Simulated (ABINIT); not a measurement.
Ba2H3I (P-3m1), treated twice.

```
Ba H I
1.0
     4.53640    0.00000    0.00000
    -2.26820    3.92864    0.00000
     0.00000    0.00000    8.11955
Ba H I
2 3 1
Direct
  0.66667 0.33333 0.68472
  0.33333 0.66667 0.31528
  0.66667 0.33333 0.35610
  0.33333 0.66667 0.64390
  0.00000 0.00000 0.50000
  0.00000 0.00000 0.00000
```

The cell and positions are those that the Materials Project relaxed with its own functionals (PBE, PBE+U or r2SCAN), kept fixed. Spin-orbit coupling is left out unless a run names it.

The first (ABINIT, G0W0 on LDA, norm-conserving files, 3×3×1 mesh, 74 bands, screening to 87.1 eV, Godby-Needs plasmon pole) moved the gap on the mesh from 2.31 eV to 3.88 eV.

**Question.** What gap does the second give (ABINIT, QSGW on LDA, norm-conserving files, 3×3×1 mesh, 74 bands, screening to 87.1 eV, Godby-Needs plasmon pole, carried to self-consistency)?

4.46 eV, that is +0.58 eV from the first. Updating levels and orbitals weakens the screening, and without vertex terms the gap overshoots.

A denser mesh or path gives a starting gap of 1.96 eV: the GW mesh misses a band edge, so its gaps are not the fundamental one.

The 3×3×1 mesh is coarse for this cell, which bears on the long-range parts of exchange and screening.

Wall times in the study that this comes from, which may hold more runs than are used here (ABINIT, LDA, Ba2H3I, 6 atoms, cutoff 31 Ha), all on 4 MPI ranks of Arm Neoverse V1, shared host:

| run | k-mesh | bands | screening cutoff | frequencies | runs | wall time |
| --- | --- | --- | --- | --- | --- | --- |
| SCF | 6×6×4 | – | – | – | 1 | 51 s |
| states at fixed density | 3×3×1 | 80 | – | – | 1 | 24 s |
| screening | 3×3×1 | 74 | 3.2 Ha | plasmon pole | 1 | 8.9 s |
| G0W0 self-energy | 3×3×1 | 74 | 3.2 Ha | plasmon pole | 1 | 5.8 s |
| QSGW self-energy, one cycle | 3×3×1 | 74 | 3.2 Ha | plasmon pole | 7 | 17 to 18 s each |
| screening, one cycle | 3×3×1 | 74 | 3.2 Ha | plasmon pole | 12 | 4.9 to 7.3 s each |

Each time is that of one step. Some steps read the files of earlier runs, which need not all be listed here.

[Paths, hosts, dates, memory and timing lines, banners, echoed tables and standing remarks are left out of the program output.]

[Logs are printed without paths, hosts, clocks, repeated set-up lines and the standing remarks that a program may print on its own settings, such as how far it seeks lower states.]

[Runs of the session that timed out or met a known fault of the program may be left out.]

[Hosts, paths, dates, database ids (printed as entryN), source tags and the programs' standing remarks are cut or masked in the printed files.]

[G0W0 gaps are taken among the corrected bands and points alone; a level outside them can change the order at an edge.]

[Where the unnamed code stands beside ABINIT at settings called matched, ABINIT's density can come from a denser mesh and the files from another edition; pairs whose starting gaps differed by over 0.03 eV were left out, so agreement reads better than it is.]
